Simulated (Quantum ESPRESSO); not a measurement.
## O K-edge XANES of DyAlO3 (Pm-3m)

Aim: the near-edge shape at the O K edge of DyAlO3 (Pm-3m), and what the core hole does to it.

Program: Quantum ESPRESSO 7.5. Level of theory: X-ray absorption near-edge structure, plane-wave PAW LDA, one-electron final states by a Lanczos continued fraction, without spin-orbit coupling. Results are calculated unless marked as measured.

## 1. The starting structure

It takes space group Pm-3m (No. 221, cubic). The conventional cell has a = 3.711 Å, b = 3.711 Å, c = 3.711 Å, α = 90.00°, β = 90.00°, γ = 90.00°. Nearest to Dy lie 12 O at 2.62 Å. Nearest to Al lie 6 O at 1.86 Å. Nearest to O lie 2 Al at 1.86 Å and 4 Dy at 2.62 Å. Farther neighbours and most contacts between anions are not listed.

As a file:

```cif
data_structure
_symmetry_space_group_name_H-M 'P 1'
_symmetry_Int_Tables_number 1
_cell_length_a 3.7112
_cell_length_b 3.7112
_cell_length_c 3.7112
_cell_angle_alpha 90.000
_cell_angle_beta 90.000
_cell_angle_gamma 90.000
_cell_volume 51.12
loop_
_atom_site_label
_atom_site_type_symbol
_atom_site_fract_x
_atom_site_fract_y
_atom_site_fract_z
_atom_site_occupancy
Dy1 Dy 0.00000 0.00000 0.00000 1
Al2 Al 0.50000 0.50000 0.50000 1
O3 O 0.00000 0.50000 0.50000 1
O4 O 0.50000 0.00000 0.50000 1
O5 O 0.50000 0.50000 0.00000 1
```

## 2. The field without a hole

A plain self-consistent run shows whether there is a gap, which decides the set-up of the core-hole run.

The input, scf.in:

```
&control
   calculation='scf', prefix='x', pseudo_dir='../pp', outdir='tmp', tprnfor=.true.
/
&system
   ibrav=0, nat=5, ntyp=4, nbnd=20
   ecutwfc=50, ecutrho=360
   occupations='smearing', smearing='mv', degauss=0.015
/
&electrons
   conv_thr=5.0e-08, electron_maxstep=120
   mixing_beta=0.5
/
ATOMIC_SPECIES
Dy 1.0 Dy.lda-spdn-kjpaw.UPF
Al 1.0 Al.lda-nl-kjpaw.UPF
O3 1.0 O.lda-n-kjpaw.UPF
O 1.0 O.lda-n-kjpaw.UPF
CELL_PARAMETERS angstrom
  3.71124700 0.00000000 0.00000000
  0.00000000 3.71124700 0.00000000
  0.00000000 0.00000000 3.71124700
ATOMIC_POSITIONS crystal
Dy   0.00000000 0.00000000 0.00000000
Al   0.50000000 0.50000000 0.50000000
O3   0.00000000 0.50000000 0.50000000
O    0.50000000 0.00000000 0.50000000
O    0.50000000 0.50000000 0.00000000
K_POINTS automatic
7 7 7 0 0 0
```

The input, Dy.lda-spdn-kjpaw.ld1.in:

```
&input
   title='Dy', zed=66., rel=1, iswitch=3, dft='PZ',
   config='[Xe] 4f9.0 5d1.0 6s1.5 6p0.5'
/
&inputp
   file_pseudopw='Dy.lda-spdn-kjpaw.UPF', author='',
   lpaw=.true.,
   pseudotype=3,
   lloc=-1,
   rcloc=2.0,
   which_augfun='PSQ',
   rmatch_augfun_nc=.true.,
   nlcc=.true.,
   new_core_ps=.true.,
   rcore=1.1,
   tm=.true.,
   lgipaw_reconstruction=.true., use_paw_as_gipaw=.true.
/
6
5S  1  0  2.00  0.00  1.20  1.70  0.0
6S  2  0  1.50  0.00  1.20  1.70  0.0
5P  2  1  6.00  0.00  1.20  1.70  0.0
6P  3  1  0.50  0.00  1.20  1.70  0.0
5D  3  2  1.00  0.00  1.20  2.00  0.0
5D  3  2  0.00  2.00  1.20  2.00  0.0
```

The input, Al.lda-nl-kjpaw.ld1.in:

```
&input
   title='Al', zed=13., rel=1, iswitch=3, dft='PZ',
   config='[Ne] 3s2 3p1 3d-1'
/
&inputp
   file_pseudopw='Al.lda-nl-kjpaw.UPF', author='',
   lpaw=.true.,
   pseudotype=3,
   lloc=2,
   which_augfun='PSQ',
   rmatch_augfun_nc=.true.,
   nlcc=.true.,
   new_core_ps=.true.,
   rcore=1.8,
   tm=.true.,
   lgipaw_reconstruction=.true., use_paw_as_gipaw=.true.
/
5
3S  1  0  2.00  0.00  1.50  1.90  0.0
3S  1  0  0.00  6.00  1.50  1.90  0.0
3P  2  1  1.00  0.00  1.50  1.90  0.0
3P  2  1  0.00  3.50  1.50  1.90  0.0
3D  3  2  0.00  1.00  1.90  1.90  0.0
```

The input, O.lda-n-kjpaw.ld1.in:

```
&input
   title='O', zed=8., rel=1, iswitch=3, dft='PZ',
   config='[He] 2s2 2p4'
/
&inputp
   file_pseudopw='O.lda-n-kjpaw.UPF', author='',
   lpaw=.true.,
   pseudotype=3,
   lloc=-1,
   rcloc=1.1,
   which_augfun='PSQ',
   rmatch_augfun_nc=.true.,
   nlcc=.true.,
   new_core_ps=.true.,
   rcore=0.7,
   tm=.true.,
   lgipaw_reconstruction=.true., use_paw_as_gipaw=.true.
/
4
2S  1  0  2.00  0.00  1.00  1.30  0.0
2S  1  0  0.00  1.00  1.00  1.30  0.0
2P  2  1  4.00  0.00  0.90  1.35  0.0
2P  2  1  0.00  0.05  0.90  1.35  0.0
```

On the command line:

```
> OMP_NUM_THREADS=1 mpirun --oversubscribe --bind-to none -np 4 pw.x -nk 4 -in scf.in > scf.out
```

The log of the run:

```text
     [... banner and references ...]
using ibrav=0 with symmetry is DISCOURAGED, use correct ibrav instead

     G-vector sticks info
     --------------------

     Using Slab Decomposition

     bravais-lattice index     =            0
     lattice parameter (alat)  =       7.0132  a.u.
     unit-cell volume          =     344.9500 (a.u.)^3
     number of atoms/cell      =            5
     number of atomic types    =            4
     number of electrons       =        32.00
     number of Kohn-Sham states=           20
     kinetic-energy cutoff     =      50.0000  Ry
     charge density cutoff     =     360.0000  Ry
     scf convergence threshold =      5.0E-08
     mixing beta               =       0.5000
     number of iterations used =            8  plain     mixing
     Exchange-correlation= SLA  PZ   NOGX NOGC
                           (   1   1   0   0   0   0   0)

     celldm(1)=   7.013240  celldm(2)=   0.000000  celldm(3)=   0.000000
     celldm(4)=   0.000000  celldm(5)=   0.000000  celldm(6)=   0.000000

     crystal axes: (cart. coord. in units of alat)
               a(1) = (   1.000000   0.000000   0.000000 )
               a(2) = (   0.000000   1.000000   0.000000 )
               a(3) = (   0.000000   0.000000   1.000000 )

     reciprocal axes: (cart. coord. in units 2 pi/alat)
               b(1) = (  1.000000  0.000000  0.000000 )
               b(2) = (  0.000000  1.000000  0.000000 )
               b(3) = (  0.000000  0.000000  1.000000 )

     PseudoPot. #1 for Dy:     Pseudo is Projector augmented-wave + core cor, Zval = 11.0

     PseudoPot. #2 for Al:     Pseudo is Projector augmented-wave + core cor, Zval =  3.0

     ../pp/O.lda-n-kjpaw.UPF
     Pseudo is Projector augmented-wave + core cor, Zval =  6.0
     Shape of augmentation charge: PSQ
     Using radial grid of 1095 points,  4 beta functions with:
                l(1) =   0
                l(2) =   0
                l(3) =   1
                l(4) =   1
     Q(r) pseudized with 0 coefficients

     ../pp/O.lda-n-kjpaw.UPF
     Pseudo is Projector augmented-wave + core cor, Zval =  6.0
     Shape of augmentation charge: PSQ
     Using radial grid of 1095 points,  4 beta functions with:
                l(1) =   0
                l(2) =   0
                l(3) =   1
                l(4) =   1
     Q(r) pseudized with 0 coefficients

     atomic species   valence    mass     pseudopotential
     Dy               11.00     1.00000     Dy( 1.00)
     Al                3.00     1.00000     Al( 1.00)
     O3                6.00     1.00000     O ( 1.00)
     O                 6.00     1.00000     O ( 1.00)

     16 Sym. Ops., with inversion, found

   Cartesian axes

     site n.     atom                  positions (alat units)
         1        Dy     tau(   1) = (   0.0000000   0.0000000   0.0000000  )
         2        Al     tau(   2) = (   0.5000000   0.5000000   0.5000000  )
         3        O3     tau(   3) = (   0.0000000   0.5000000   0.5000000  )
         4        O      tau(   4) = (   0.5000000   0.0000000   0.5000000  )
         5        O      tau(   5) = (   0.5000000   0.5000000   0.0000000  )

     number of k points=    40  Marzari-Vanderbilt smearing, width (Ry)=  0.0150
                       cart. coord. in units 2pi/alat
        k(    1) = (   0.0000000   0.0000000   0.0000000), wk =   0.0058309
        k(    2) = (   0.0000000   0.0000000   0.1428571), wk =   0.0233236
        k(    3) = (   0.0000000   0.0000000   0.2857143), wk =   0.0233236
        k(    4) = (   0.0000000   0.0000000   0.4285714), wk =   0.0233236
        k(    5) = (   0.0000000   0.1428571   0.1428571), wk =   0.0233236
[...]
k(   38) = (   0.4285714   0.4285714   0.1428571), wk =   0.0932945
        k(   39) = (   0.4285714   0.2857143   0.2857143), wk =   0.0466472
        k(   40) = (   0.4285714   0.4285714   0.2857143), wk =   0.0932945

[...]
estimated scf accuracy    <       0.28951411 Ry

     iteration #  3     ecut=    50.00 Ry     beta= 0.50
     Davidson diagonalization with overlap
     ethr =  9.05E-04,  avg # of iterations =  2.0

     total energy              =    -732.07406687 Ry
     estimated scf accuracy    <       0.03144706 Ry

     iteration #  4     ecut=    50.00 Ry     beta= 0.50
     Davidson diagonalization with overlap
     ethr =  9.83E-05,  avg # of iterations =  6.6

     total energy              =    -732.09839400 Ry
     estimated scf accuracy    <       0.01939392 Ry

     iteration #  5     ecut=    50.00 Ry     beta= 0.50
     Davidson diagonalization with overlap
     ethr =  6.06E-05,  avg # of iterations =  2.0

     total energy              =    -732.09776404 Ry
     estimated scf accuracy    <       0.00461932 Ry

[...]
c_bands:  1 eigenvalues not converged
[...]
total energy              =    -732.09980414 Ry
[...]
iteration # 18     ecut=    50.00 Ry     beta= 0.50
     Davidson diagonalization with overlap
     ethr =  4.11E-09,  avg # of iterations =  7.2

     total energy              =    -732.09981062 Ry
     estimated scf accuracy    <       0.00001042 Ry

     iteration # 19     ecut=    50.00 Ry     beta= 0.50
     Davidson diagonalization with overlap
     ethr =  4.11E-09,  avg # of iterations =  5.0

     total energy              =    -732.09981188 Ry
     estimated scf accuracy    <       0.00000028 Ry

     iteration # 20     ecut=    50.00 Ry     beta= 0.50
     Davidson diagonalization with overlap
     ethr =  8.90E-10,  avg # of iterations =  2.9

     End of self-consistent calculation

          k = 0.0000 0.0000 0.0000 (  2103 PWs)   bands (ev):

   -35.5265 -11.1695 -11.1695 -11.1695  -7.9203  -5.1997  -5.1996   5.6047
     5.6047   5.6047   9.3565   9.3565   9.3565  10.2750  10.2751  10.2751
    13.7155  13.7155  15.7076  15.9693

          k = 0.0000 0.0000 0.1429 (  2040 PWs)   bands (ev):

   -35.5243 -11.2906 -11.1620 -11.1620  -7.7224  -5.2847  -5.1826   5.6202
     5.6202   5.6762   8.9656   9.1567   9.1567   9.7853  10.1435  10.1435
    14.0757  14.3001  15.7965  16.5710

          k = 0.0000 0.0000 0.2857 (  2052 PWs)   bands (ev):

   -35.5194 -11.5330 -11.1451 -11.1451  -7.2363  -5.5545  -5.1438   5.6449
[...]
15.0132  15.4512  16.0139  17.3760

          k = 0.0000 0.0000 0.4286 (  2056 PWs)   bands (ev):

[...]
15.9705  16.2105  16.3164  18.3596

          k = 0.0000 0.1429 0.1429 (  2041 PWs)   bands (ev):

[...]
14.5007  14.5289  16.3114  16.4610

[...]
k = 0.4286 0.4286 0.1429 (  2070 PWs)   bands (ev):

[...]
16.5273  16.8551  17.5944  17.7812

          k = 0.4286 0.2857 0.2857 (  2066 PWs)   bands (ev):

[...]
6.3317   6.9386   7.2040   7.7760   8.5855   9.9055   9.9803  10.3401
    16.4574  16.6707  16.6826  17.4764

          k = 0.4286 0.4286 0.2857 (  2058 PWs)   bands (ev):

   -35.4983 -11.4412 -11.4238 -11.2766  -6.1859  -5.8715  -5.8689   3.4758
     6.2404   6.9878   7.0157   8.2838   8.9145  10.0395  10.0713  10.6473
    16.2622  16.6486  16.6818  17.3533

     the Fermi energy is    12.2488 ev

!    total energy              =    -732.09981190 Ry
     total all-electron energy =    -25232.266692 Ry
     estimated scf accuracy    <       0.00000003 Ry
     smearing contrib. (-TS)   =       0.00000000 Ry
     internal energy E=F+TS    =    -732.09981190 Ry

     The total energy is F=E-TS. E is the sum of the following terms:
     one-electron contribution =     -11.33828034 Ry
     hartree contribution      =      29.36886824 Ry
     xc contribution           =     -86.49441263 Ry
     ewald contribution        =    -156.14300612 Ry
     one-center paw contrib.   =    -507.49298105 Ry

     convergence has been achieved in  20 iterations

     Forces acting on atoms (cartesian axes, Ry/au):

     atom    1 type  1   force =     0.00000000    0.00000000    0.00000000
     atom    2 type  2   force =     0.00000000    0.00000000    0.00000000
     atom    3 type  3   force =     0.00000000    0.00000000    0.00000000
     atom    4 type  4   force =     0.00000000    0.00000000    0.00000000
     atom    5 type  4   force =     0.00000000    0.00000000    0.00000000

     Total force =     0.000000     Total SCF correction =     0.000000

     XML data file, charge density, pseudopotentials, collected wavefunctions

=------------------------------------------------------------------------------=
   JOB DONE.
=------------------------------------------------------------------------------=
```

Run time: 12 s. Hardware: 4 MPI ranks of Intel Xeon Platinum 8488C (Sapphire Rapids), shared host; peak memory 0.11 GiB.

Absorbing atoms carry a label of their own (element plus a letter or digit), as the spectrum program needs them as separate species.

The mesh shows a gap of 2.96 eV, so the hole is first treated in a charged cell, without the excited electron.

## 3. Spectrum without a core hole, O atom 3

Without a hole the spectrum is the empty density of states of the right symmetry on the absorber, weighted by matrix elements. It needs only the small cell and serves as the baseline.

The absorber has 2 Al at 1.86 Å (linear, site symmetry 4/mmm).

The input, xspectra.in:

```
&input_xspectra
   calculation='xanes_dipole', edge='K'
   prefix='x', outdir='tmp', xiabs=3, xe0=12.2352
   xonly_plot=.false., x_save_file='xanes.sav'
   xniter=3000, xcheck_conv=20, xerror=0.005
   xcoordcrys=.false., xepsilon(1)=1, xepsilon(2)=0, xepsilon(3)=0
/
&plot
   xnepoint=413, xemin=-10, xemax=45, terminator=.true., cut_occ_states=.true.
   xgamma=0.4
/
&pseudos
   filecore='../O.wfc'
/
&cut_occ
   cut_desmooth=0.1, cut_stepl=0.05, cut_stepu=0.05, cut_ierror=1e-5
/
6 6 6 0 0 0
```

On the command line:

```
> OMP_NUM_THREADS=1 mpirun --oversubscribe --bind-to none -np 4 xspectra.x -nk 4 -in xspectra.in > xspectra.out
```

The log of the run:

```text
     [... banner and references ...]
Reading input_file

     calculation: xanes_dipole

     xepsilon  [cartesian coordinates]:   1.000000   0.000000   0.000000

     xonly_plot: FALSE
        => complete calculation: Lanczos + spectrum plot

     filecore (core-wavefunction file): ../O.wfc

     main plot parameters:
        cut_occ_states: TRUE
        gamma_mode:  constant
        -> using xgamma [eV]:  0.40
        xemin [eV]: -10.00
        xemax [eV]:  45.00
        xnepoint:  413
        xe0 [eV]:  12.235200 (energy zero read in input file)

[...]
Results of STEP 1 successfully written in x_save_file
     x_save_file name:
     ->  xanes.sav
     x_save_file version:  2

     ... End STEP 1 ...

     ... Begin STEP 2 ...

     The spectrum is calculated using the following parameters:
        xe0 [eV]:   12.2352
        the occupied states are elimintate from the spectrum
        xemin [eV]: -10.00
        xemax [eV]:  45.00
        xnepoint:  413
        constant broadening parameter [eV]:    0.400
        Core level energy [eV]:  -543.1
         (from electron binding energy of neutral atoms in X-ray data booklet)

     Cross-section successfully written in xanes.dat

     ... End STEP 2 ...

                                END JOB XSpectra
```

Elapsed: 23 s, on 4 MPI ranks; peak memory 0.1 GiB.

The O K spectrum, O atom 3, no core hole (energy from the lowest empty level; intensity scaled to a mean of 1 over the first 20 eV; the points at xe0, where the cut of filled states can leave a spike, are interpolated):

```csv
E (eV),intensity
-2.0,0.03
-1.4,0.04
-0.8,0.05
-0.2,0.07
0.4,0.11
1.0,0.21
1.6,0.32
2.2,0.70
2.8,1.10
3.4,1.20
4.0,1.78
4.6,1.20
5.2,0.62
5.8,0.58
6.4,0.70
7.0,0.98
7.6,1.12
8.2,0.76
8.8,0.72
9.4,0.83
10.0,1.23
10.6,1.83
11.2,1.86
11.8,2.27
12.4,2.08
13.0,1.74
13.6,1.48
14.2,1.54
14.8,0.93
15.4,0.63
16.0,0.52
16.6,0.45
17.2,0.61
17.8,0.84
18.4,0.74
19.0,0.74
19.6,0.89
20.2,0.95
20.8,0.75
21.4,0.52
22.0,0.43
22.6,0.32
23.2,0.40
23.8,0.44
24.4,0.64
25.0,0.81
25.6,0.74
26.2,0.89
26.8,0.69
27.4,0.49
28.0,0.57
28.6,0.71
29.2,0.52
29.8,0.54
30.4,0.60
31.0,0.44
31.6,0.48
```

Main maxima below 24 eV (height): 4.1 eV (1.80), 7.3 eV (1.18), 10.7 eV (1.84), 12.0 eV (2.30), 14.0 eV (1.59) and 20.2 eV (0.96). A K edge sees empty p states on the absorber.

## 4. Another broadening

The final state's lifetime shortens with energy, so measured features broaden above the edge; the saved Lanczos coefficients are redrawn with a width that grows.

The input, xspectra_plot.in:

```
&input_xspectra
   calculation='xanes_dipole', edge='K'
   prefix='x', outdir='tmp', xiabs=3, xe0=12.2352
   xonly_plot=.true., x_save_file='xanes.sav'
   xniter=3000, xcheck_conv=20, xerror=0.005
   xcoordcrys=.false., xepsilon(1)=1, xepsilon(2)=0, xepsilon(3)=0
/
&plot
   xnepoint=413, xemin=-10, xemax=45, terminator=.true., cut_occ_states=.true.
   gamma_mode='variable', gamma_energy(1)=4, gamma_energy(2)=25, gamma_value(1)=0.3, gamma_value(2)=2.5
/
&pseudos
   filecore='../O.wfc'
/
&cut_occ
   cut_desmooth=0.1, cut_stepl=0.05, cut_stepu=0.05, cut_ierror=1e-5
/
6 6 6 0 0 0
```

On the command line:

```
> OMP_NUM_THREADS=1 xspectra.x -in xspectra_plot.in > xspectra_plot.out
```

The log of the run:

```text
     [... banner and references ...]
Reading input_file
     -------------------------------------------------------------------------

     calculation: xanes_dipole

     xonly_plot: TRUE
        => only the spectrum plot

     main plot parameters:
        cut_occ_states: TRUE
        gamma_mode:  variable
        -> first, constant up to point ( 4.00, 0.30) [eV]
        -> then, linear up to point (25.00, 2.50) [eV]
        -> finally, constant up to xemax
        xemin [eV]: -10.00
        xemax [eV]:  45.00
        xnepoint:  413
[...]
xemin [eV]: -10.00
        xemax [eV]:  45.00
        xnepoint:  413
        energy-dependent broadening parameter:
         -> first, constant up to point ( 4.00, 0.30) [eV]
         -> then, linear up to point (25.00, 2.50) [eV]
         -> finally, constant up to xemax
        Core level energy [eV]:  -543.1
         (from electron binding energy of neutral atoms in X-ray data booklet)

     Cross-section successfully written in xanes.dat

     -------------------------------------------------------------------------
                                END JOB XSpectra
     -------------------------------------------------------------------------
[key lines of the parts left out:]
Fermi level [eV]:  10.7550
```

Run time: 4.6 s. Hardware: 1 MPI rank; peak memory 0.05 GiB.

With a Lorentzian half width 0.3 eV up to 4 eV, rising linearly to 2.5 eV at 25 eV (counted from xe0, 1.5 eV below the zero used here), the maxima are 2.9 eV (1.27), 4.0 eV (1.76), 7.3 eV (1.02) and 11.9 eV (1.73).

## 5. Reference energy of the supercell

The photon energy needs a difference of total energies, so the cell and mesh of the coming hole run are first run without a hole.

The input, scf.in:

```
&control
   calculation='scf', prefix='x', pseudo_dir='../pp', outdir='tmp', tprnfor=.true.
/
&system
   ibrav=0, nat=10, ntyp=3, nbnd=36
   ecutwfc=50, ecutrho=360
   occupations='fixed'
/
&electrons
   conv_thr=1.0e-07, electron_maxstep=120
   mixing_beta=0.5
/
ATOMIC_SPECIES
Dy 1.0 Dy.lda-spdn-kjpaw.UPF
Al 1.0 Al.lda-nl-kjpaw.UPF
O 1.0 O.lda-n-kjpaw.UPF
CELL_PARAMETERS angstrom
  3.71124700 0.00000000 3.71124700
  0.00000000 3.71124700 3.71124700
  -3.71124700 0.00000000 3.71124700
ATOMIC_POSITIONS crystal
Dy   0.00000000 0.00000000 0.00000000
Dy   0.50000000 0.00000000 0.50000000
Al   0.25000000 0.50000000 0.75000000
Al   0.75000000 0.50000000 0.25000000
O    0.00000000 0.50000000 0.00000000
O    0.50000000 0.50000000 0.50000000
O    0.50000000 0.00000000 0.00000000
O    0.00000000 0.00000000 0.50000000
O    0.00000000 0.50000000 0.50000000
O    0.50000000 0.50000000 0.00000000
K_POINTS automatic
5 5 5 0 0 0
```

On the command line:

```
> OMP_NUM_THREADS=1 mpirun --oversubscribe --bind-to none -np 4 pw.x -nk 4 -in scf.in > scf.out
```

The log of the run:

```text
     [... banner and references ...]
[banner, memory and clock lines left out]
Found identity + ( -0.5000  0.0000 -0.5000) symmetry
     This is a supercell, fractional translations are disabled
     using ibrav=0 with symmetry is DISCOURAGED, use correct ibrav instead

     G-vector sticks info

     bravais-lattice index     =            0
     lattice parameter (alat)  =       9.9182  a.u.
     unit-cell volume          =     689.9000 (a.u.)^3
     number of atoms/cell      =           10
[...]
Forces acting on atoms (cartesian axes, Ry/au):

     atom    1 type  1   force =    -0.00000000    0.00000000    0.00000000
     atom    2 type  1   force =    -0.00000000    0.00000000   -0.00000000
     atom    3 type  2   force =     0.00000000    0.00000000   -0.00000000
[...]
atom    9 type  3   force =    -0.00000000   -0.00000000    0.00000000
     atom   10 type  3   force =    -0.00000000    0.00000000   -0.00000000

     Total force =     0.000000     Total SCF correction =     0.000000

     XML data file, charge density, pseudopotentials, collected wavefunctions
[key lines of the parts left out:]
!    total energy              =   -1464.19961120 Ry
convergence has been achieved in  26 iterations
```

Elapsed: 34 s, on 4 MPI ranks; peak memory 0.17 GiB; 2.2 min of CPU time.

Reference energy: -686604.955 eV with the cores included.

[end of part 1 of 3]

[Banner, clock and machine lines of the logs are left out without a mark of their own.]

[Logs are printed without paths, hosts, clocks, repeated set-up lines and the standing remarks that a program may print on its own settings, such as how far it seeks lower states.]

[Hosts, paths, dates, database ids (printed as entryN), source tags and the programs' standing remarks are cut or masked in the printed files.]

[Lists of maxima count a maximum above −3 eV only where it reaches 4 % of the highest in the window and stands out from its surroundings by 2 % of it (1.5 % where it reaches 55 %); shoulders and weaker maxima are passed over, and of the rest the first, up to two pre-edge ones and the few strongest are named.]
